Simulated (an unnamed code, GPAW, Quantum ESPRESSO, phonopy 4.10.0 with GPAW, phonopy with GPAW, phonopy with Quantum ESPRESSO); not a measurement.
# ZrS2 (P-3m1): converging finite-displacement phonons, part 2 of 2

Which setting is enough for the force constants of ZrS2 (P-3m1)?

Quantum ESPRESSO 7.5; DFT LDA, scalar-relativistic, plane waves, JTH PAW pseudopotentials (first level; the others are named where they enter).

So far, highest optical zone-centre mode (no LO-TO term) (cm⁻¹): step 5 (from forces to phonons, Quantum ESPRESSO LDA (own cell)) 327; step 8 (from forces to phonons, basis sz(dzp), LDA, phonopy 4.10.0 with GPAW) 337.

### 11. Displaced cells, basis dz(dzp)

Atomic orbitals (dz(dzp)) on a grid make a smaller and less complete basis than plane waves.

This step: DFT LDA, scalar-relativistic, numerical atomic orbitals (dz(dzp)), GPAW PAW setups (GPAW 26.7.0).

Input file forces.py:

```python
import os
import numpy as np
from ase.io import read, write
from gpaw import GPAW, FermiDirac
from glob import glob
from ase.parallel import parprint, world

def calculator(label):
    return GPAW(mode='lcao', basis='dz(dzp)', h=0.14, xc='LDA', kpts={'size': (9, 9, 4), 'gamma': True},
                occupations=FermiDirac(0.01), convergence={'density': 1e-7}, maxiter=200, txt=label + '.txt')

forces = []
for name in sorted(glob('POSCAR-*')):
    atoms = read(name, format='vasp')
    atoms.calc = calculator(name.replace('POSCAR', 'disp'))
    forces.append(atoms.get_forces())
    parprint(name, 'energy', round(atoms.get_potential_energy(), 6), 'eV  largest force', round(float(abs(forces[-1]).max()), 5), 'eV/A', flush=True)
if world.rank == 0:
    np.save('forces.npy', np.array(forces))
```

Input file POSCAR:

```
Zr S 
 1.0000000000000000
     3.5953352971577357    0.0000000000000000    0.0000000000000000
    -1.7976676235788676    3.1136517168952293    0.0000000000000000
     0.0000000000000000    0.0000000000000000    5.6517476999999987
 Zr  S  
   1   2
Direct
  0.0000000000000000  0.0000000000000000  0.0000000000000000
  0.6666666666666667  0.3333333333333333  0.7432485000000000
  0.3333333333333334  0.6666666666666666  0.2567515000000000
```

Input file displace.py:

```python
import phonopy
from phonopy.interface.calculator import read_crystal_structure, write_supercells_with_displacements

cell, info = read_crystal_structure('POSCAR', interface_mode='vasp')
ph = phonopy.Phonopy(cell, supercell_matrix=[1, 1, 1], primitive_matrix='P')
ph.generate_displacements(distance=0.02)
write_supercells_with_displacements('vasp', ph.supercell, ph.supercells_with_displacements)
ph.save('phonopy_disp.yaml')
print(len(ph.supercells_with_displacements), 'displaced supercells of', len(ph.supercell), 'atoms')
```

Run with:

```bash
python displace.py
mpirun -n 4 gpaw python forces.py
```

The program printed:

```text
POSCAR-001 energy -20.958651 eV  largest force 0.49759 eV/A
POSCAR-002 energy -20.953311 eV  largest force 0.51938 eV/A
POSCAR-003 energy -20.965766 eV  largest force 0.32614 eV/A
```

The largest force components lie between 0.33 and 0.52 eV/Å.

### 12. From forces to phonons, basis dz(dzp)

Input file phonons.py:

```python
import numpy as np
import phonopy

ph = phonopy.load('phonopy_disp.yaml', produce_fc=False, is_nac=False)
f = np.load('forces.npy')
ph.forces = f - f.mean(axis=1, keepdims=True)
ph.produce_force_constants()
ph.symmetrize_force_constants()
ph.run_qpoints([[0, 0, 0]])
print('THz', np.round(ph.qpoints.frequencies[0], 3))
ph.set_irreps([0, 0, 0], degeneracy_tolerance=0.05)
ph.show_irreps()
```

Run with:

```bash
python phonons.py
```

The program printed:

```text
THz [-0.     0.     0.     5.073  5.073  6.866  6.866  9.39   9.791]

-------------------------------
  Irreducible representations
-------------------------------
q-point: [0. 0. 0.]
Point group: -3m
Point group at q-point: -3m

Original rotation matrices:

     1         2         3         4         5         6
 --------  --------  --------  --------  --------  --------
  1  0  0  -1  0  0   0 -1  0   0  1  0  -1  1  0   1 -1  0
  0  1  0   0 -1  0   1 -1  0  -1  1  0  -1  0  0   1  0  0
  0  0  1   0  0 -1   0  0  1   0  0 -1   0  0  1   0  0 -1

     7         8         9        10        11        12
 --------  --------  --------  --------  --------  --------
[...]
Transformation matrix:

 1.000 -0.000  0.000
 0.000  1.000  0.000
 0.000  0.000  1.000

Rotation matrices after transformation matrix:

     E         i        C3        S6        C3        S6
 --------  --------  --------  --------  --------  --------
[...]
C2'       sgd       C2'       sgd       C2'       sgd
 --------  --------  --------  --------  --------  --------
[...]
1  0  0  -1  0  0   0 -1  0   0  1  0  -1  1  0   1 -1  0
  0  0 -1   0  0  1   0  0 -1   0  0  1   0  0 -1   0  0  1

Character table:

  1 (  -0.000): Not found. Try adjusting tolerance value in IRREPS.
    ( 3,   0.0) ( 3, 180.0) ( 0,   0.0) ( 0,   0.0) ( 0,   0.0) ( 0,   0.0)
    ( 1, 180.0) ( 1,   0.0) ( 1, 180.0) ( 1,   0.0) ( 1, 180.0) ( 1,   0.0)

  4 (   5.073): Eu
    ( 2,   0.0) ( 2, 180.0) ( 1, 180.0) ( 1,   0.0) ( 1, 180.0) ( 1,   0.0)
[...]
6 (   6.866): Eg
[...]
8 (   9.390): A1g
[...]
9 (   9.791): A2u
    ( 1,   0.0) ( 1, 180.0) ( 1,   0.0) ( 1, 180.0) ( 1,   0.0) ( 1, 180.0)
    ( 1, 180.0) ( 1,   0.0) ( 1, 180.0) ( 1,   0.0) ( 1, 180.0) ( 1,   0.0)
```

The highest optical mode goes from 326.6 cm⁻¹ in the first run to 326.6 cm⁻¹ in the same cell.

### 13. The two compared: Quantum ESPRESSO LDA JTH PAW 40 (own cell) and GPAW LDA dz(dzp)

Modes are paired by rank here, not by symmetry.

Numbers from this step:

| Quantity | Value |
| --- | --- |
| root-mean-square difference | 15.81 cm⁻¹ |
| largest difference | 26.45 cm⁻¹ |

Mode numbers are those of the first run; the acoustic modes at Γ are left out. Frequencies side by side, by row:

| q (reciprocal lattice) | mode | Quantum ESPRESSO LDA JTH PAW 40 (own cell) (cm⁻¹) | GPAW LDA dz(dzp) (cm⁻¹) |
| --- | --- | --- | --- |
| 0 0 0 | 4 | 165 | 169.2 |
| 0 0 0 | 5 | 165 | 169.2 |
| 0 0 0 | 6 | 255.5 | 229 |
| 0 0 0 | 7 | 255.5 | 229 |
| 0 0 0 | 8 | 321.4 | 313.2 |
| 0 0 0 | 9 | 326.6 | 326.6 |

The largest difference on the solved modes is 26.4 cm⁻¹, 8.1 % of the first level's highest frequency, between 255 and 229 cm⁻¹ as paired by rank.

### 14. All levels side by side

Results are set side by side.

Optical modes at the zone centre, no LO-TO term. Levels:

| level | volume (Å³/atom) | highest (cm⁻¹) | median (cm⁻¹) | lowest optical (cm⁻¹) | imaginary modes |
| --- | --- | --- | --- | --- | --- |
| Quantum ESPRESSO LDA JTH PAW 40 (own cell) | 21.09 | 326.6 | 255.5 | 165 | 0 |
| GPAW LDA sz(dzp) | 21.09 | 337.3 | 242 | 188.5 | 0 |
| GPAW LDA dz(dzp) | 21.09 | 326.6 | 229 | 169.2 | 0 |

The highest mode spans 326.6 to 337.3 cm⁻¹ over the rows.

### 15. Summary of results

```
space group after relaxation                                                : P-3m1
highest and lowest optical mode, Quantum ESPRESSO LDA JTH PAW 40 (own cell) : 327 and 165 cm⁻¹
highest and lowest optical mode, GPAW LDA sz(dzp)                           : 337 and 188 cm⁻¹
highest and lowest optical mode, GPAW LDA dz(dzp)                           : 327 and 169 cm⁻¹
highest optical zone-centre mode (no LO-TO term) (first level)              : 326.6 cm⁻¹
```

**Reading.** No other member holds the modes within 3 cm⁻¹ of GPAW LDA sz(dzp); the nearest moves one by 19.3 cm⁻¹, so the series doesn't show convergence. Against the plane-wave reference GPAW LDA sz(dzp) misses by 5.2 % of its highest frequency (root mean square), an offset that the series doesn't resolve (program, basis, potentials). With Quantum ESPRESSO LDA the optical modes of ZrS2 at the zone centre run from 165 to 327 cm⁻¹, so it is stable at Γ. Without the LO-TO term the highest polar mode is the transverse one. No row of the table has an imaginary mode at the zone centre; other wavevectors were not solved. All members share one cell. These are harmonic frequencies at zero temperature: anharmonic shifts and linewidths and thermal expansion are left out. The unnamed code's run uses PAW files made for PBE under another functional. The structure comes from a database and need not be the phase that is stable at ambient conditions.

[Host names and launcher messages were left out of these logs when they were recorded.]

[Logs are printed without paths, hosts, clocks, repeated set-up lines and the standing remarks that a program may print on its own settings, such as how far it seeks lower states.]

[Hosts, paths, dates, database ids (printed as entryN), source tags and the programs' standing remarks are cut or masked in the printed files.]
